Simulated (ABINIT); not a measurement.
# A GW chain in ABINIT: PbSe (Clausthalite), part 3 of 3

How does a plane-wave GW calculation on PbSe (Clausthalite) run from the first input to the gap?

ABINIT 10.8.3; PBE and many-body steps on it, plane waves. Known limits of the many-body steps: not at the basis limit; model gap, bands may invert with spin-orbit coupling; screening runs away on this mesh; no spin-orbit coupling; coarse k mesh.

So far. Step 3 (Bands along the symmetry lines): The gap is 0.296 eV, as in the run before at this level. Step 4 (Empty states on the mesh, 4×4×4 mesh, 254 bands): On this mesh the gap is 0.296 eV.

### Step 5. Screening, 4×4×4 mesh, 232 bands, screening to 195.9 eV

The RPA dielectric matrix is built and inverted for each q.

This step: RPA screening on PBE, plane waves, norm-conserving pseudopotentials.

The input, run.abi:

```
acell 3*1.0 Angstrom
rprim 
  -0.000000000000 3.060650000000 3.060650000000
  3.060650000000 0.000000000000 3.060650000000
  3.060650000000 3.060650000000 -0.000000000000
ntypat 2
znucl 82 34
natom 2
typat 1 2
xred 
  0.000000000000 0.000000000000 0.000000000000
  0.500000000000 0.500000000000 0.500000000000
pp_dirpath "pseudos"
pseudos "Pb.upf, Se.upf"
ecut 48
ngkpt 4 4 4
nshiftk 1
shiftk 0 0 0
kptopt 1
chksymbreak 0
istwfk *1
occopt 1
irdwfk 1
optdriver 3
nband 232
ecuteps 7.2
inclvkb 2
awtr 1
symchi 1
indata_prefix "in"
outdata_prefix "out"
tmpdata_prefix "tmp"
```

On the command line:

```console
$ OMP_NUM_THREADS=1 mpirun -n 8 abinit run.abi > log
```

Numbers of over 12 decimals in the logs are rounded to 6 here.

What it wrote:

```text
.Version 10.8.3 of ABINIT. v10.8.2 released Aug 2026.

 Symmetries : space group Fm -3 m (#225); Bravais cF (face-center cubic)
[... echo of the input left out ...]
== DATASET  1 ==================================================================
-   mpi_nproc: 8, omp_nthreads: 1 (-1 if OMP is not activated)

--- !DatasetInfo
iteration_state: {dtset: 1, }
dimensions: {natom: 2, nkpt: 8, mband: 232, nsppol: 1, nspinor: 1, nspden: 1, mpw: 6183, }
cutoff_energies: {ecut:  48.0, pawecutdg:  -1.0, }
electrons: {nelect:   4.60000000E+01, charge:   0.00000000E+00, occopt:   1.00000000E+00, tsmear:   1.00000000E-02, }

 SCREENING: Calculation of the susceptibility and dielectric matrices

 Based on a program developped by R.W. Godby, V. Olevano, G. Onida, and L. Reining.
 Incorporated in ABINIT by V. Olevano, G.-M. Rignanese, and M. Torrent.
.Using double precision arithmetic ; gwpc =  8

[... cell and pseudopotentials left out ...]
--------------------------------------------------------------------------------

 ==== K-mesh for the wavefunctions ====
 Number of points in the irreducible wedge :     8
[... list of points left out ...]
 Together with 48 symmetry operations and time-reversal symmetry
 yields    64 points in the full Brillouin Zone.

 ==== Q-mesh for the screening function ====
 Number of points in the irreducible wedge :     8
[... list of points left out ...]
 Together with 48 symmetry operations and time-reversal symmetry
 yields    64 points in the full Brillouin Zone.

 setmesh: FFT mesh size selected  =    36x   36x   36
          total number of points  =        46656

 vcoul_init : cutoff-mode = AUXILIARY_FUNCTION
 q-points for optical limit:   1
     1)      0.000010    0.000020    0.000030

- screening: taking advantage of time-reversal symmetry
- Maximum band index for partially occupied states nbvw = 23
- Remaining bands to be divided among processors   nbcw = 209
- Number of bands treated by each node ~26

 Number of electrons calculated from density =   46.0000; Expected =   46.0000
 average of density, n =  0.118875
 r_s =    1.2617
 omega_plasma =   33.2584 [eV]

 calculating chi0 at frequencies [eV] :
  1    0.000000E+00    0.000000E+00
  2    0.000000E+00    3.325835E+01

--------------------------------------------------------------------------------
  q-point number  1        q = ( 0.000000, 0.000000, 0.000000) [r.l.u.]
--------------------------------------------------------------------------------
[... chi0 elements left out ...]
 For q-point:  0.000010 0.000020 0.000030
  dielectric constant = 107.2427
  dielectric constant without local fields = 117.0396

  Average fulfillment of the sum rule on Im[epsilon] for q-point    1 :     67.02  [%]
[... wings left out ...]
  q-point number  2        q = ( 0.250000, 0.000000, 0.000000) [r.l.u.]
--------------------------------------------------------------------------------
[... chi0 elements left out ...]
  Average fulfillment of the sum rule on Im[epsilon] for q-point    2 :     73.84  [%]

 [... 6 further q-points ...]
```

The job ended after 4.3 min (8 MPI ranks of Intel Xeon Platinum 8259CL at 2.50GHz (Skylake/Cascade Lake), shared host; peak memory 3.7 GiB; 35 min of CPU time).

This step gave:

```
ε∞ with local fields, on this mesh, along the program's q direction : 107.2
the same without local fields                                       : 117.0
plasma frequency                                                    : 33.26 eV
plane waves in the screening matrix                                 : 339
```

Local fields lower ε∞ by 8 %. The value itself is an artefact of the mesh, where one narrow direct gap carries too much weight.

### Step 6. Self-energy, 4×4×4 mesh, 232 bands, screening to 195.9 eV

The self-energy is evaluated for the states that the input lists, and the levels follow from it, in one-shot runs by the linearised quasiparticle equation.

This step: G0W0 on PBE, plane waves, norm-conserving pseudopotentials.

Changes to run.abi since step 5:

```diff
@@ -23,8 +23,17 @@
 irdwfk 1
-optdriver 3
+optdriver 4
 nband 232
+gwcalctyp 0
+ecutsigx 48
+symsigma 1
+nkptgw 2
+kptgw 
+  0.5000000000 0.0000000000 0.0000000000
+  0.0000000000 0.0000000000 0.0000000000
+bdgw 
+  21 26
+  21 26
 ecuteps 7.2
-inclvkb 2
-awtr 1
-symchi 1
+irdscr 1
+ppmodel 1
 indata_prefix "in"
```

What it wrote:

```text
.Version 10.8.3 of ABINIT. v10.8.2 released Aug 2026.

 Symmetries : space group Fm -3 m (#225); Bravais cF (face-center cubic)
[... echo of the input left out ...]
== DATASET  1 ==================================================================
-   mpi_nproc: 8, omp_nthreads: 1 (-1 if OMP is not activated)

--- !DatasetInfo
iteration_state: {dtset: 1, }
dimensions: {natom: 2, nkpt: 8, mband: 232, nsppol: 1, nspinor: 1, nspden: 1, mpw: 6183, }
cutoff_energies: {ecut:  48.0, pawecutdg:  -1.0, }
electrons: {nelect:   4.60000000E+01, charge:   0.00000000E+00, occopt:   1.00000000E+00, tsmear:   1.00000000E-02, }

 SIGMA: Calculation of the GW corrections

 Based on a program developped by R.W. Godby, V. Olevano, G. Onida, and L. Reining.
 Incorporated in ABINIT by V. Olevano, G.-M. Rignanese, and M. Torrent.
.Using double precision arithmetic ; gwpc =  8

[... cell and pseudopotentials left out ...]
--------------------------------------------------------------------------------

 ==== K-mesh for the wavefunctions ====
 Number of points in the irreducible wedge :     8
[... list of points left out ...]
 Together with 48 symmetry operations and time-reversal symmetry
 yields    64 points in the full Brillouin Zone.

 ==== Q-mesh for screening function ====
 Number of points in the irreducible wedge :     8
[... list of points left out ...]
 Together with 48 symmetry operations and time-reversal symmetry
 yields    64 points in the full Brillouin Zone.

 vcoul_init : cutoff-mode = AUXILIARY_FUNCTION
 q-points for optical limit:   1
     1)      0.000010    0.000020    0.000030
 setmesh: FFT mesh size selected  =    54x   54x   54
          total number of points  =       157464

 Number of electrons calculated from density =   46.0000; Expected =   46.0000
 average of density, n =  0.118875
 r_s =    1.2617
 omega_plasma =   33.2584 [eV]

 === KS Band Gaps ===
  >>>> For spin  1
   Minimum direct gap =   0.2959 [eV], located at k-point      :   0.5000  0.0000  0.0000
   Fundamental gap    =   0.2959 [eV], Top of valence bands at :   0.5000  0.0000  0.0000
                                       Bottom of conduction at :   0.5000  0.0000  0.0000
 SIGMA fundamental parameters:
 PLASMON POLE MODEL  1
 number of plane-waves for SigmaX                 6183
 number of plane-waves for SigmaC and W            339
 number of plane-waves for wavefunctions          6183
 number of bands                                   232
 number of independent spin polarizations            1
 number of spinorial components                      1
 number of k-points in IBZ                           8
 number of q-points in IBZ                           8
 number of symmetry operations                      48
 number of k-points in BZ                           64
 number of q-points in BZ                           64
 number of frequencies for dSigma/dE                 9
 frequency step for dSigma/dE [eV]                0.25
 number of omega for Sigma on real axis              0
 max omega for Sigma on real axis  [eV]           0.00
 zcut for avoiding poles [eV]                     0.10

 EPSILON^-1 parameters (SCR file):
 dimension of the eps^-1 matrix on file            339
 dimension of the eps^-1 matrix used               339
 number of plane-waves for wavefunctions          6183
 number of bands                                   232
 number of q-points in IBZ                           8
 number of frequencies                               2
 number of real frequencies                          1
 number of imag frequencies                          1

 matrix elements of self-energy operator (all in [eV])

 Perturbative Calculation

--- !SelfEnergy_ee
iteration_state: {dtset: 1, }
kpoint     : [   0.500,    0.000,    0.000, ]
spin       : 1
KS_gap     :    0.296
QP_gap     :    0.393
Delta_QP_KS:    0.097
data: !SigmaeeData |
     Band     E0 <VxcDFT>   SigX SigC(E0)      Z dSigC/dE  Sig(E)    E-E0       E
       21   5.727 -13.877 -16.260   1.659   0.786  -0.272 -14.446  -0.569   5.157
       22   5.727 -13.877 -16.260   1.659   0.786  -0.272 -14.446  -0.569   5.157
       23   7.196 -14.437 -15.504   0.605   0.798  -0.254 -14.805  -0.368   6.828
       24   7.492 -10.428  -7.248  -3.513   0.812  -0.231 -10.698  -0.271   7.221
       25   8.899 -10.877  -7.330  -3.737   0.810  -0.234 -11.031  -0.153   8.745
       26   8.899 -10.877  -7.330  -3.737   0.810  -0.234 -11.031  -0.153   8.745

--- !SelfEnergy_ee
iteration_state: {dtset: 1, }
kpoint     : [   0.000,    0.000,    0.000, ]
spin       : 1
KS_gap     :    6.592
QP_gap     :    7.187
Delta_QP_KS:    0.595
data: !SigmaeeData |
     Band     E0 <VxcDFT>   SigX SigC(E0)      Z dSigC/dE  Sig(E)    E-E0       E
       21   5.319 -13.402 -15.941   1.795   0.783  -0.276 -13.985  -0.583   4.736
       22   5.319 -13.402 -15.941   1.795   0.783  -0.276 -13.985  -0.583   4.736
       23   5.319 -13.402 -15.941   1.795   0.783  -0.276 -13.985  -0.583   4.736
       24  11.911 -12.072  -7.231  -4.826   0.793  -0.261 -12.060   0.012  11.923
       25  11.911 -12.072  -7.231  -4.826   0.793  -0.261 -12.060   0.012  11.923
       26  11.911 -12.072  -7.231  -4.826   0.793  -0.261 -12.060   0.012  11.923

== END DATASET(S) ==============================================================
================================================================================

 -outvars: echo values of variables after computation  --------
           etotal      0.0000000000E+00
            nband         232
             nkpt           8
          spgroup         225
 [... the other variables as echoed above ...]

 Calculation completed.
```

It took 37 s on 8 MPI ranks; peak memory 3.1 GiB; 4.9 min of CPU time.

This step gave:

| Property | Result |
| --- | --- |
| G0W0 gap on the points computed | 0.3930 eV |
| starting gap on the mesh | 0.2961 eV |
| k of the valence top | 0.5, 0, 0 |
| k of the conduction bottom | 0.5, 0, 0 |
| Z at the valence top | 0.798 |
| Z at the conduction bottom | 0.812 |
| least direct G0W0 gap on the computed points | 0.3930 eV |

The gap on the mesh goes from 0.30 eV to 0.39 eV, a correction of +0.10 eV.

Limits: finite bands, cutoff and mesh; model gap, bands may invert with spin-orbit coupling; no spin-orbit coupling; coarse k mesh. v1 is the top filled band, c1 the lowest empty one. Levels before and after the correction, in eV, zero at the valence-band top of each column:

```csv
,conduction bottom,valence top
Kohn-Sham,0.30,0.00
G0W0,0.39,0.00
```

```csv
,level,energy (eV)
Kohn-Sham,(0.5 0 0) v3-v2,-1.469
Kohn-Sham,(0.5 0 0) v1,0.000
Kohn-Sham,(0.5 0 0) c1,0.296
Kohn-Sham,(0.5 0 0) c2-c3,1.703
G0W0,(0.5 0 0) v3-v2,-1.671
G0W0,(0.5 0 0) v1,0.000
G0W0,(0.5 0 0) c1,0.393
G0W0,(0.5 0 0) c2-c3,1.917
```

### Step 7. Where the time went

Times are wall times on 8 MPI ranks of Intel Xeon Platinum 8259CL at 2.50GHz (Skylake/Cascade Lake), shared host, good to a factor of about two.

```csv
step,time,share,memory (GiB)
ground state,34 s,6 %,0.84
bands along the symmetry lines,54 s,10 %,0.77
empty states on the mesh,2.6 min,29 %,1.0
screening,4.3 min,48 %,3.7
self-energy,37 s,7 %,3.1
```

### Step 8. Summary of results

| Item | Value |
| --- | --- |
| PBE gap | 0.30 eV, direct |
| G0W0 gap on the mesh | 0.39 eV |
| GW settings | 4×4×4 mesh, 232 bands, screening to 195.9 eV, Godby-Needs plasmon pole |
| known limits | not at the basis limit; model gap, bands may invert with spin-orbit coupling; screening runs away on this mesh; no spin-orbit coupling; coarse k mesh |

**Reading.** G0W0 moves the gap on the mesh from 0.30 eV to 0.39 eV (+0.10 eV), with Z of 0.80 and 0.81 at the edges. Local fields lower the RPA ε∞ on this mesh from 117.04 to 107.24. Only 2 of the mesh's irreducible points were corrected, so a valley elsewhere could overtake. The dearest step here is «screening». Bands and cutoff are finite, so the gap is not at the basis limit. The miss can reach some tenths of an eV and take either sign; the mesh is an error of its own. In the G0W0 run levels were corrected at 2 k points alone, so a gap called «on the mesh» is the least over those, and an edge elsewhere would be missed. The 4×4×4 mesh is coarse for this cell, which bears on the long-range parts of exchange and screening. Where an edge is built on 6p states of lead, bismuth or thallium, scalar-relativistic gaps usually stand too wide, by a few tenths to over one eV. With atoms this heavy and so narrow a gap, spin-orbit coupling can invert the bands. These scalar-relativistic gaps are then model values, not to be set against experiment, and a spin-orbit change taken from DFT can't simply be added. On this mesh the RPA ε∞ passes 90, more than nearly any semiconductor shows; a coarse mesh does this where one point with a narrow direct gap carries much weight. The screening is then too strong, and the G0W0 gap should not be taken as the material's.

[Paths, hosts, dates, memory and timing lines, banners, echoed tables and standing remarks are left out of the program output.]

[Logs are printed without paths, hosts, clocks, repeated set-up lines and the standing remarks that a program may print on its own settings, such as how far it seeks lower states.]

[Runs of the session that timed out or met a known fault of the program may be left out.]

[Hosts, paths, dates, database ids (printed as entryN), source tags and the programs' standing remarks are cut or masked in the printed files.]

[G0W0 gaps are taken among the corrected bands and points alone; a level outside them can change the order at an edge.]

[Where the unnamed code stands beside ABINIT at settings called matched, ABINIT's density can come from a denser mesh and the files from another edition; pairs whose starting gaps differed by over 0.03 eV were left out, so agreement reads better than it is.]
